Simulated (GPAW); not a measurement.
Planning a run of GPAW 26.7.0 on Na2S (Fm-3m). The input:

```python
import json
import numpy as np
from gpaw.mpi import world
from gpaw.response.g0w0 import G0W0

gw = G0W0('full.gpw',
    filename='gw',
    kpts=[0],
    bands=(8, 12),
    ecut=80,
    nbands=113,
    integrate_gamma='WS',
    ppa=True)
gw.calculate()
res = {mode: {k: v for k, v in r.items() if k != 'sigma_eskwn'}
       for mode, r in gw.all_results.items()}

if world.rank == 0:
    with open('result.json', 'w') as f:
        json.dump(res, f, default=lambda x: x.tolist())
```

The database entry behind the starting cell differs from later determinations by our own check (about 0.15 % long), so it need not match the best structure at ambient conditions.

```sh
mpirun -n 4 gpaw python run.py
```

The stored states that it reads are on a 4×4×4 mesh. It takes space group Fm-3m (No. 225, cubic). The conventional cell has a = 6.547 Å, b = 6.547 Å, c = 6.547 Å, α = 90.00°, β = 90.00°, γ = 90.00°. Na has 4 S at 2.83 Å nearest. Nearest to S lie 8 Na at 2.83 Å. Farther neighbours and most contacts between anions are not listed.

**Question.** How long will it take on 4 MPI ranks of Arm Neoverse V2, shared host, and how much memory?

It took 19 s; on shared hardware allow 9.4 s to 38 s. Peak host memory was 1.1 GiB.

The screening grows as filled bands × empty bands × pairs of k points, times the square of the screening basis for the matrix.

[Paths, hosts, dates, memory and timing lines, banners, echoed tables and standing remarks are left out of the program output.]

[Logs are printed without paths, hosts, clocks, repeated set-up lines and the standing remarks that a program may print on its own settings, such as how far it seeks lower states.]

[Runs of the session that timed out or met a known fault of the program may be left out.]

[Hosts, paths, dates, database ids (printed as entryN), source tags and the programs' standing remarks are cut or masked in the printed files.]
